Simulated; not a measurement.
# Bands by layer and vacuum level of bilayer ScClO, part 2 of 3

Aim: the bands that angle-resolved photoemission would see on bilayer ScClO, and the vacuum level.

DFT, r2SCAN, plane-wave PAW, default files, scalar-relativistic.

So far, gap on the k-mesh (eV): step 2 (the crystal that the slab is cut from) 4.43.

## 3. Relaxation

System of this step: ScClO. The cell holds 12 atoms: 4 Cl, 4 Sc and 4 O. Cell: a = 3.571 Å, b = 3.571 Å, c = 28.102 Å, α = 90.0°, β = 90.0°, γ = 90.0°. It derives from ScClO. How the cell was made: sheets cut from a layered crystal; 2 sheets. Regions: L1, 1 atom (1 Cl); L2, 1 atom (1 Sc); L3, 2 atoms (2 O); mid, 2 atoms (2 Cl); rest, 6 atoms (3 Sc, 2 O and 1 Cl). Vacuum lies along c.

The cut or typed positions aren't at rest, and spectra shift with geometry, so the relaxation comes first. A dispersion term is on, which sets the spacing of the sheets.

Input file input.yaml:

```yaml
crystal:
  lattice:
    - [3.57137, 0.0, 0.0]
    - [0.0, 3.57137, 0.0]
    - [0.0, 0.0, 28.1015024813]
  atoms:
    - { symbol: Cl, position: [0.5, 0.0, 0.733110356] }
    - { symbol: Sc, position: [0.0, 0.5, 0.679658213] }
    - { symbol: O, position: [0.0, 0.0, 0.64156058] }
    - { symbol: O, position: [0.5, 0.5, 0.64156058] }
    - { symbol: Sc, position: [0.5, 0.0, 0.603462948] }
    - { symbol: Cl, position: [0.0, 0.5, 0.550010805] }
    - { symbol: Cl, position: [0.5, 0.0, 0.449989195] }
    - { symbol: Sc, position: [0.0, 0.5, 0.396537052] }
    - { symbol: O, position: [0.0, 0.0, 0.35843942] }
    - { symbol: O, position: [0.5, 0.5, 0.35843942] }
    - { symbol: Sc, position: [0.5, 0.0, 0.320341787] }
    - { symbol: Cl, position: [0.0, 0.5, 0.266889644] }
kpoints:
  mp_grid: { grid: [6, 6, 1] }
scf:
  occupations: { method: fermi_dirac, width: 0.02 }
  n_extra_bands: 11
hamiltonian:
  xc: r2scan
  pseudopotentials: { kind: paw }
  dispersion: d3bj
output:
  forces: true
  write_potential: true
  volumetric_format: []
relax:
  f_tol: 0.03
  max_steps: 45
```

On the command line:

```bash
dft run input.yaml --threads 4 --pin off --max-ram 8192MiB --backend cpu --events-out ev --progress --plain --runs-dir out
```

Numbers of over 12 decimals in the logs are rounded to 6 here.

The program printed:

```text
Warning: the engine holds no damping parameters fitted to this dispersion correction and functional, so the run takes those fitted to r2scan beside the three-body term, which d3bj leaves out (hamiltonian.dispersion, under Limitations)
[...]
Crystal: 12 atoms, lattice volume = 358.426 Å³
Basis set: ecut = 500 eV, 9175 PW (Γ), exchange–correlation on 108×108×864 points (64 copies of the dense FFT grid, shifted against one another)
Bands: 59, of which v1, the nominal top of the filled ones, is band 48 counted from 1 (47 counted from 0)
Symmetry: 16 space group operations
[...]
k-points: 10 of 36
[...]
SCF iter   1: F=—  HF=-15199.518276 eV  |F-HF|=—  |Δ(HF+E_count)|=         —  Δρ=1.04e-2  dr2=4.61e-1  dr2_τ=4.29e-1  ethr=1.77e-3  ⟨swp⟩=6.6  Hψ=2291  notcnv=0
[...]
SCF iter   6: F=-15199.719603 eV  HF=-15199.719595 eV  |F-HF|=8.84e-6  |Δ(HF+E_count)|=   6.53e-5  Δρ=2.70e-5  dr2=4.66e-6  dr2_τ=2.19e-7  ethr=2.34e-8  ⟨swp⟩=11.9  Hψ=5644  notcnv=0
SCF 1 converged in 6 iterations: F = -15199.719603 eV  dr2 = 4.66e-6
[...]
relax step   1: F+E_penalty+E_count = -15199.71960338 eV  Δ(F+E_penalty+E_count) = +0.000e0 eV  max|allowed force component| = 5.055e-1 eV/Å  Δτ_max = 0.0000 Å  (6 SCF iters, dr2 threshold 2.25e-5 eV, accepted)
[...]
iter 1 solved again at ethr=5.57e-4 eV; its pass at ethr=3.10e-3 eV (dr2=5.35e-1 eV) is discarded
[...]
SCF iter   7: F=-15199.756754 eV  HF=-15199.756753 eV  |F-HF|=1.10e-6  |Δ(HF+E_count)|=   2.19e-5  Δρ=2.06e-5  dr2=1.41e-6  dr2_τ=1.44e-7  ethr=1.66e-8  ⟨swp⟩=11.3  Hψ=5534  notcnv=0
SCF 2 converged in 7 iterations: F = -15199.756754 eV  dr2 = 1.41e-6
[...]
relax step   2: F+E_penalty+E_count = -15199.75675371 eV  Δ(F+E_penalty+E_count) = -3.715e-2 eV  max|allowed force component| = 2.684e-1 eV/Å  Δτ_max = 0.1903 Å  (7 SCF iters, dr2 threshold 1.60e-5 eV, accepted)
SCF iter   1: F=—  HF=-15199.495364 eV  |F-HF|=—  |Δ(HF+E_count)|=         —  Δρ=7.02e-3  dr2=2.20e-1  dr2_τ=2.83e0  ethr=2.48e-3  ⟨swp⟩=4.0  Hψ=1273  notcnv=0  defer=56
[...]
SCF iter   7: F=-15199.777160 eV  HF=-15199.777159 eV  |F-HF|=6.71e-7  |Δ(HF+E_count)|=   7.58e-6  Δρ=1.65e-5  dr2=8.51e-7  dr2_τ=1.05e-7  ethr=4.69e-9  ⟨swp⟩=11.5  Hψ=5367  notcnv=0
SCF 3 converged in 7 iterations: F = -15199.777160 eV  dr2 = 8.51e-7
relax step   3: F+E_penalty+E_count = -15199.77715995 eV  Δ(F+E_penalty+E_count) = -2.041e-2 eV  max|allowed force component| = 4.575e-2 eV/Å  Δτ_max = 0.1150 Å  (7 SCF iters, dr2 threshold 4.50e-6 eV, accepted)
SCF iter   1: F=—  HF=-15199.776616 eV  |F-HF|=—  |Δ(HF+E_count)|=         —  Δρ=2.63e-4  dr2=2.85e-4  dr2_τ=4.32e-3  ethr=7.16e-6  ⟨swp⟩=2.0  Hψ=1082  notcnv=0  defer=56
[...]
SCF iter   6: F=-15199.777592 eV  HF=-15199.777592 eV  |F-HF|=7.31e-9  |Δ(HF+E_count)|=   7.13e-8  Δρ=2.47e-6  dr2=1.43e-8  dr2_τ=1.20e-9  ethr=1.04e-10  ⟨swp⟩=10.1  Hψ=4138  notcnv=0
SCF 4 converged in 6 iterations: F = -15199.777592 eV  dr2 = 1.43e-8
relax step   4: F+E_penalty+E_count = -15199.77759179 eV  Δ(F+E_penalty+E_count) = -4.318e-4 eV  max|allowed force component| = 8.836e-3 eV/Å  Δτ_max = 0.0080 Å  (6 SCF iters, accepted)
NSCF: frozen V_eff on 10 k-points
the band table was solved once a step of the walk had ended and its energy, with any forces and stress, was formed, with the checks that follow a solve (3251 applications of the Hamiltonian). They found nothing against the state; the energy, forces and stress were not computed again (output.eigenvalues in the input reference)
[...]
SCF iter   2: F=-15199.777592 eV  HF=-15199.777592 eV  |F-HF|=3.14e-9  |Δ(HF+E_count)|=   6.41e-9  Δρ=1.37e-6  dr2=4.78e-9  dr2_τ=3.43e-10  ethr=1.49e-11  ⟨swp⟩=8.0  Hψ=3497  notcnv=0
SCF 5 converged in 2 iterations: F = -15199.777592 eV  dr2 = 4.78e-9
[...]
WARN: The output density's exchange-correlation potential varies sharply where the density is thin. Do not read a vacuum level from v_tot or v_xc, or from such a field of the output density. On a cell that repeats whose density bears no net charge and no dipole along the vacuum's axis use v_es (v_loc + v_h of the components); under efield.dipole_correction with no amplitude use v_es + v_field, which holds any externa [...]
SCF converged after 2 iterations
Free energy (F): -15199.777592 eV
[...]
Internal energy: -15199.777592 eV  (E = F + TS)
E sigma→0 (E₀):  -15199.777592 eV
Fermi energy:    1.617765 eV
[...]
--- Forces (eV/Å), atoms counted from 1 ---
  atom   1  Cl     0.00000000     0.00000000    -0.00006583
  atom   2  Sc     0.00000000     0.00000000    -0.00269791
  atom   3  O      0.00000000     0.00000000     0.00386341
  atom   4  O      0.00000000     0.00000000     0.00386341
  atom   5  Sc     0.00000000     0.00000000    -0.00883233
  atom   6  Cl     0.00000000     0.00000000     0.00230668
  atom   7  Cl     0.00000000     0.00000000    -0.00230668
  atom   8  Sc     0.00000000     0.00000000     0.00883233
  atom   9  O      0.00000000     0.00000000    -0.00386341
  atom  10  O      0.00000000     0.00000000    -0.00386341
  atom  11  Sc     0.00000000     0.00000000     0.00269791
  atom  12  Cl     0.00000000     0.00000000     0.00006583
  max |Σ_I F_I| component: 2.78e-17 eV/Å
--- Band table (eV; the first three rows and the last of 10) ---
  k-point 0: bands = [... 44 lower, -0.7918, -0.7082, -0.7082, -0.6420, 3.9846, 3.9856, 4.1517, 4.2444, ... 7 higher]
  k-point 1: bands = [... 44 lower, -0.9205, -0.9143, -0.8263, -0.6529, 4.1714, 4.1797, 4.2141, 4.2828, ... 7 higher]
  k-point 2: bands = [... 44 lower, -1.0305, -1.0141, -1.0090, -0.9773, 4.2209, 4.2422, 4.4832, 4.5122, ... 7 higher]
  k-point 9: bands = [... 44 lower, -1.3314, -1.3314, -1.2607, -1.2607, 4.1338, 4.1338, 4.2285, 4.2285, ... 7 higher]
--- Relaxed structure (4 steps of the walk, 4 accepted, 0 SCFs on fresh bases) ---
  F+E_penalty+E_count = -15199.77759179 eV   max|allowed force component| = 8.836e-3 eV/Å
  atoms:
    - { symbol: Cl, position: [0.5, 0.0, 0.724737] }
    - { symbol: Sc, position: [0, 0.5, 0.671785] }
    - { symbol: O, position: [0, 0, 0.634718] }
    - { symbol: O, position: [0.5, 0.5, 0.634718] }
    - { symbol: Sc, position: [0.5, 0, 0.597606] }
    - { symbol: Cl, position: [0, 0.5, 0.545491] }
    - { symbol: Cl, position: [0.5, 0, 0.454509] }
    - { symbol: Sc, position: [0, 0.5, 0.402394] }
    - { symbol: O, position: [0, 0.0, 0.365282] }
    - { symbol: O, position: [0.5, 0.5, 0.365282] }
    - { symbol: Sc, position: [0.5, 0.0, 0.328215] }
    - { symbol: Cl, position: [0, 0.5, 0.275263] }
```

The job ended after 29 s (4 threads of AMD EPYC 7B13 (Zen 3), shared host; peak memory 1.8 GiB).

Step by step:

| step | energy less that of the first step (eV) | largest force component (eV/Å) |
| --- | --- | --- |
| 1 | 0.0000 | 0.5055 |
| 2 | -0.0372 | 0.2684 |
| 3 | -0.0576 | 0.0458 |
| 4 | -0.0580 | 0.0088 |

The run keeps the 16 symmetry operations that it works with, so distortions that break them were not tested.

The atoms that moved most (Å):

| atom | dx | dy | dz | length |
| --- | --- | --- | --- | --- |
| Cl12 | 0.000 | 0.000 | 0.235 | 0.235 |
| Cl1 | 0.000 | 0.000 | -0.235 | 0.235 |
| Sc2 | 0.000 | 0.000 | -0.221 | 0.221 |
| Sc11 | 0.000 | 0.000 | 0.221 | 0.221 |
| O9 | 0.000 | 0.000 | 0.192 | 0.192 |
| O10 | 0.000 | 0.000 | 0.192 | 0.192 |
| O3 | 0.000 | 0.000 | -0.192 | 0.192 |
| O4 | 0.000 | 0.000 | -0.192 | 0.192 |

A gap read on the k-mesh alone can miss the band edges.

Numbers from this step:

```
free energy                                                         : -15199.7776 eV
Fermi energy                                                        : 1.618 eV
gap on the k-mesh                                                   : 4.527 eV
ionisation potential, upper face                                    : 8.149 eV
upper vacuum level less the lowest empty level (Kohn–Sham affinity) : 3.622 eV
ionisation potential, lower face                                    : 8.149 eV
```

The relaxation ends 4.8 meV an atom lower, with a largest force component of 0.0088 eV/Å.

## 4. Bands by layer

The main run: bands along the zone's path, each state's share in the top and middle regions, the DOS and the planar potential.

Input file input.yaml:

```yaml
crystal:
  lattice:
    - [3.57137, 0.0, 0.0]
    - [0.0, 3.57137, 0.0]
    - [0.0, 0.0, 28.1015024813]
  atoms:
    - { symbol: Cl, position: [0.5, 0.0, 0.7247366111] }
    - { symbol: Sc, position: [0.0, 0.5, 0.6717845791] }
    - { symbol: O, position: [0.0, 0.0, 0.6347182762] }
    - { symbol: O, position: [0.5, 0.5, 0.6347182762] }
    - { symbol: Sc, position: [0.5, 0.0, 0.5976055738] }
    - { symbol: Cl, position: [0.0, 0.5, 0.5454912996] }
    - { symbol: Cl, position: [0.5, 0.0, 0.4545087004] }
    - { symbol: Sc, position: [0.0, 0.5, 0.4023944262] }
    - { symbol: O, position: [0.0, 0.0, 0.3652817238] }
    - { symbol: O, position: [0.5, 0.5, 0.3652817238] }
    - { symbol: Sc, position: [0.5, 0.0, 0.3282154209] }
    - { symbol: Cl, position: [0.0, 0.5, 0.2752633889] }
kpoints:
  mp_grid: { grid: [8, 8, 1] }
scf:
  occupations: { method: fermi_dirac, width: 0.02 }
  n_extra_bands: 12
hamiltonian:
  xc: r2scan
  pseudopotentials: { kind: paw }
output:
  forces: true
  write_potential: true
  volumetric_format: []
  efg: { contact_densities: true }
  dos:
    projected: true
    de: 0.05
    e_range: [-30, 12]
    method: { smearing: { sigma: 0.12, scheme: gaussian } }
  eigenstates:
    kpoints:
      - [0.5, 0.5, 0.0]
      - [0.46428571, 0.46428571, 0.0]
      - [0.42857143, 0.42857143, 0.0]
      - [0.39285714, 0.39285714, 0.0]
      - [0.35714286, 0.35714286, 0.0]
      - [0.32142857, 0.32142857, 0.0]
      # [... 26 more points ...]
      - [0.5, 0.4, 0.0]
      - [0.5, 0.45, 0.0]
    e_range: [-8.0, 6.0]
    unfold:
      supercell_matrix: [[1, 0, 0], [0, 1, 0], [0, 0, 1]]
      layers:
        axis: 3
        edges: [0.132923, 0.383838, 0.391425, 0.608575, 0.616161, 0.867076]
```

The program printed:

```text
[...]
Crystal: 12 atoms, lattice volume = 358.426 Å³
Basis set: ecut = 500 eV, 9175 PW (Γ), exchange–correlation on 108×108×864 points (64 copies of the dense FFT grid, shifted against one another)
Bands: 60, of which v1, the nominal top of the filled ones, is band 48 counted from 1 (47 counted from 0)
Symmetry: 16 space group operations
[...]
k-points: 15 of 64
[...]
SCF iter   1: F=—  HF=-15198.354476 eV  |F-HF|=—  |Δ(HF+E_count)|=         —  Δρ=1.05e-2  dr2=4.60e-1  dr2_τ=4.52e-1  ethr=1.77e-3  ⟨swp⟩=6.8  Hψ=3593  notcnv=0  defer=1
[...]
SCF iter   8: F=-15198.569630 eV  HF=-15198.569630 eV  |F-HF|=3.09e-8  |Δ(HF+E_count)|=   6.73e-7  Δρ=3.38e-6  dr2=8.18e-8  dr2_τ=4.31e-9  ethr=1.04e-10  ⟨swp⟩=16.7  Hψ=8202  notcnv=0
SCF 1 converged in 8 iterations: F = -15198.569630 eV  dr2 = 8.18e-8
[...]
SCF converged after 8 iterations
Free energy (F): -15198.569630 eV
[...]
Internal energy: -15198.569630 eV  (E = F + TS)
E sigma→0 (E₀):  -15198.569630 eV
Fermi energy:    1.633728 eV
[...]
--- Forces (eV/Å), atoms counted from 1 ---
  atom   1  Cl     0.00000000     0.00000000     0.03351889
  atom   2  Sc     0.00000000     0.00000000     0.02805977
  atom   3  O      0.00000000     0.00000000     0.00808900
  atom   4  O     -0.00000000     0.00000000     0.00808900
  atom   5  Sc     0.00000000     0.00000000     0.00610056
  atom   6  Cl     0.00000000     0.00000000     0.00271763
  atom   7  Cl     0.00000000     0.00000000    -0.00271763
  atom   8  Sc     0.00000000     0.00000000    -0.00610056
  atom   9  O      0.00000000     0.00000000    -0.00808900
  atom  10  O      0.00000000     0.00000000    -0.00808900
  atom  11  Sc     0.00000000     0.00000000    -0.02805977
  atom  12  Cl     0.00000000     0.00000000    -0.03351889
  max |Σ_I F_I| component: 0.00e0 eV/Å
[...]
atom   1  Cl V_zz =    -5.590153   η = 0.0000   by run symmetry: allowed
            electrostatic potential = -1770.150604 V   contact ρ = 24060.544356 e/Å³
  atom   2  Sc V_zz =    +3.952309   η = 0.0000   by run symmetry: allowed
            electrostatic potential = -2359.413328 V   contact ρ = 48501.794743 e/Å³
  atom   3  O  V_zz =    +0.666782   η = 0.0286   by run symmetry: allowed
            electrostatic potential = -616.193042 V   contact ρ = 2151.529185 e/Å³
  atom   4  O  V_zz =    +0.666782   η = 0.0286   by run symmetry: allowed
            electrostatic potential = -616.193042 V   contact ρ = 2151.529185 e/Å³
  atom   5  Sc V_zz =    +3.917466   η = 0.0000   by run symmetry: allowed
            electrostatic potential = -2359.406105 V   contact ρ = 48501.781823 e/Å³
  atom   6  Cl V_zz =    -5.240725   η = 0.0000   by run symmetry: allowed
            electrostatic potential = -1770.092953 V   contact ρ = 24060.684859 e/Å³
  atom   7  Cl V_zz =    -5.240725   η = 0.0000   by run symmetry: allowed
            electrostatic potential = -1770.092953 V   contact ρ = 24060.684859 e/Å³
  atom   8  Sc V_zz =    +3.917466   η = 0.0000   by run symmetry: allowed
            electrostatic potential = -2359.406105 V   contact ρ = 48501.781823 e/Å³
  atom   9  O  V_zz =    +0.666782   η = 0.0286   by run symmetry: allowed
            electrostatic potential = -616.193042 V   contact ρ = 2151.529185 e/Å³
  atom  10  O  V_zz =    +0.666782   η = 0.0286   by run symmetry: allowed
            electrostatic potential = -616.193042 V   contact ρ = 2151.529185 e/Å³
  atom  11  Sc V_zz =    +3.952309   η = 0.0000   by run symmetry: allowed
            electrostatic potential = -2359.413328 V   contact ρ = 48501.794743 e/Å³
  atom  12  Cl V_zz =    -5.590153   η = 0.0000   by run symmetry: allowed
            electrostatic potential = -1770.150604 V   contact ρ = 24060.544356 e/Å³
--- Band table (eV; the first three rows and the last of 15) ---
  k-point 0: bands = [... 44 lower, -0.7922, -0.7087, -0.7087, -0.6424, 3.9841, 3.9851, 4.1512, 4.2439, ... 8 higher]
  k-point 1: bands = [... 44 lower, -0.8923, -0.8766, -0.7842, -0.6210, 4.0983, 4.1027, 4.1981, 4.2778, ... 8 higher]
  k-point 2: bands = [... 44 lower, -0.9903, -0.9465, -0.9070, -0.7891, 4.2188, 4.2624, 4.3286, 4.3471, ... 8 higher]
  k-point 14: bands = [... 44 lower, -1.3318, -1.3318, -1.2610, -1.2610, 4.1333, 4.1333, 4.2281, 4.2281, ... 8 higher]
```

Run time: 24 s. Hardware: 4 threads; peak memory 1.8 GiB.

This step gave:

```
free energy                                                         : -15198.5696 eV
Fermi energy                                                        : 1.634 eV
gap on the k-mesh                                                   : 4.532 eV
ionisation potential, upper face                                    : 8.121 eV
upper vacuum level less the lowest empty level (Kohn–Sham affinity) : 3.627 eV
ionisation potential, lower face                                    : 8.121 eV
gap on the path                                                     : 4.494 eV
```

A(k,E), total over k along the path and E. Zero: valence-band maximum.

Ten even steps from '0' (0.1 eV⁻¹) to '9' (14.5 eV⁻¹), each cell a mean:
```
21100124664345554334679999754311112
44433332223445554444333344444434444
00011111000000100000000000000010000
00000000000000000000000000000000000
00000000000000000000000000000000000
00000000000000000000000000000000000
00000000000000000000000000000000000
00000000000000000000000000000000000
00000000000000000000000000000000000
00000000000000000000000000000000000
00000000000001110000000000000000000
00112344454566666555543221100000000
99865433333555554444456778886688999
45566444577666666652222333458755554
00012445432211111245522221123321000
44444432121100000011354213432234444
44444335632222222221113684100134444
11001243222100000124666446864321111
00012100234444445543322111134310000
44432222111112221100000000000134444
00000000000000000000000000000000000
00000000000000000000000000000000000
```
Columns: k along the path (Å⁻¹) from 0 to 3.00; rows upwards: E (eV) from -5.45 to 5.50.

A(k,E), top over k along the path and E. Zero: valence-band maximum.

Values in eV⁻¹, 12 rows by 16 columns, each cell a mean:
```
1.36 0.93 0.87 1.52 1.81 1.93 2.20 2.06 1.93 2.30 2.95 3.04 2.35 1.48 1.09 1.38
0.25 0.53 0.63 0.49 0.30 0.29 0.43 0.32 0.15 0.13 0.13 0.13 0.22 0.47 0.47 0.25
0.03 0.03 0.04 0.03 0.03 0.03 0.04 0.04 0.03 0.03 0.03 0.03 0.03 0.04 0.03 0.03
0.02 0.02 0.02 0.02 0.03 0.03 0.03 0.03 0.03 0.02 0.02 0.02 0.02 0.02 0.02 0.03
0.03 0.03 0.03 0.03 0.04 0.04 0.05 0.04 0.04 0.03 0.03 0.03 0.03 0.03 0.03 0.03
0.09 0.09 0.10 0.12 0.15 0.24 0.32 0.27 0.17 0.12 0.09 0.08 0.07 0.07 0.08 0.09
2.71 2.23 2.04 1.98 2.06 2.56 2.85 2.66 2.47 2.34 2.13 1.95 1.78 1.59 2.40 2.70
1.77 2.18 2.18 2.22 2.37 2.17 1.88 2.06 2.29 1.49 1.51 1.86 2.33 2.86 2.04 1.75
1.75 1.65 1.54 1.46 0.96 0.51 0.44 0.44 0.50 1.55 1.94 1.77 1.45 1.20 1.50 1.74
0.54 0.74 1.58 1.90 1.78 1.38 0.89 1.20 2.15 2.53 2.69 2.75 2.52 1.36 0.85 0.54
1.64 1.61 1.11 0.91 1.23 1.64 2.11 1.87 1.03 0.57 0.22 0.17 0.47 1.51 1.62 1.64
0.16 0.12 0.08 0.06 0.05 0.06 0.07 0.06 0.05 0.04 0.04 0.04 0.04 0.06 0.10 0.15
```
Columns: k along the path (Å⁻¹) from 0 to 3.00; rows upwards: E (eV) from -5.45 to 5.50.

A(k,E), middle over k along the path and E. Zero: valence-band maximum.

Ten even steps from '0' (0.0 eV⁻¹) to '9' (5.5 eV⁻¹), each cell a mean:
```
21100124664345554334679999754311112
44433222223445554444333344444434444
00011111000000100000000000000010000
00000000000000000000000000000000000
00000000000000000000000000000000000
00000000000000000000000000000000000
00000000000000000000000000000000000
00000000000000000000000000000000000
00000000000000000000000000000000000
00000000000000000000000000000000000
00000000000011111000000000000000000
00000123343444444445543211100000000
66655432222455554444457999985555666
33333334468766666642111112235433333
00011346642222222344311111013321000
44444431011100000012332101222244444
55555322311111111111011342000124555
21111122100000000001233333444321112
00000000111111111111111221122100000
11110000000011111100000000000011111
00000000000000000000000000000000000
00000000000000000000000000000000000
```
Columns: k along the path (Å⁻¹) from 0 to 3.00; rows upwards: E (eV) from -5.45 to 5.50.

Peaks of A(k,E) at the labelled points: for each region the eleven nearest the zero at most, each over 6 % of that point's highest, and the highest may be left out; weight and spread sum the levels within three half widths or 0.3 eV, so near peaks share levels. Peaks of the spectral function, the first 40 of 88 rows:

| point | weight on | E (eV) | A (1/eV) | weight near the peak | rms spread of levels (eV) |
| --- | --- | --- | --- | --- | --- |
| M | total | -4.35 | 15.44 | 4 | 0.012 |
| M | total | -2.95 | 9.009 | 4 | 0.138 |
| M | total | -2.67 | 10.01 | 6 | 0.198 |
| M | total | -2.47 | 10.2 | 6 | 0.179 |
| M | total | -2.23 | 9.315 | 4 | 0.116 |
| M | total | -1.19 | 12.19 | 4 | 0.054 |
| M | total | -1.13 | 12.53 | 4 | 0.054 |
| M | total | -0.71 | 23.63 | 8 | 0.065 |
| M | total | 4.81 | 12.08 | 4 | 0.047 |
| M | top | -4.33 | 6.476 | 1.677 | 0.012 |
| M | top | -2.93 | 1.151 | 0.893 | 0.114 |
| M | top | -2.67 | 3.373 | 1.721 | 0.157 |
| M | top | -2.47 | 3.909 | 1.938 | 0.162 |
| M | top | -2.25 | 2.155 | 1.241 | 0.109 |
| M | top | -1.19 | 4.367 | 1.433 | 0.054 |
| M | top | -1.13 | 4.321 | 1.433 | 0.054 |
| M | top | -0.71 | 9.665 | 2.876 | 0.044 |
| M | top | 4.79 | 3.574 | 1.185 | 0.047 |
| M | middle | -4.35 | 1.825 | 0.456 | 0.01 |
| M | middle | -2.95 | 6.527 | 2.12 | 0.121 |
| M | middle | -2.67 | 3.019 | 2.45 | 0.18 |
| M | middle | -2.47 | 2.287 | 2.043 | 0.191 |
| M | middle | -2.23 | 4.941 | 1.492 | 0.096 |
| M | middle | -1.11 | 3.089 | 2.58 | 0.156 |
| M | middle | -0.83 | 7.567 | 2.574 | 0.127 |
| M | middle | 4.81 | 4.332 | 1.433 | 0.047 |
| M | middle | 5.59 | 6.486 | 2.823 | 0.097 |
| Γ | total | -4.21 | 5.454 | 2 | 0.075 |
| Γ | total | -4.07 | 5.961 | 6 | 0.183 |
| Γ | total | -3.77 | 16.39 | 4 | 0 |
| Γ | total | -2.81 | 8.22 | 2 | 0 |
| Γ | total | -1.83 | 4.563 | 1 | 0 |
| Γ | total | -1.19 | 14.31 | 5 | 0.062 |
| Γ | total | -0.85 | 10.96 | 4 | 0.084 |
| Γ | total | -0.69 | 11.06 | 5 | 0.126 |
| Γ | total | -0.53 | 7.027 | 3 | 0.08 |
| Γ | total | -0.11 | 14.75 | 5 | 0.057 |
| Γ | total | 4.61 | 9.477 | 4 | 0.111 |
| Γ | top | -4.21 | 1.779 | 0.65 | 0.075 |
| Γ | top | -4.07 | 2.126 | 2.43 | 0.169 |

(Continued in part 3 of 3.)

[Logs are printed without paths, hosts, clocks, repeated set-up lines and the standing remarks that a program may print on its own settings, such as how far it seeks lower states.]

[Hosts, paths, dates, database ids (printed as entryN), source tags and the programs' standing remarks are cut or masked in the printed files.]

[Maps of the electrostatic potential energy from the program leave out the sawtooth potential of an applied field or a dipole correction, so their vacuum need not be flat; work functions include it.]
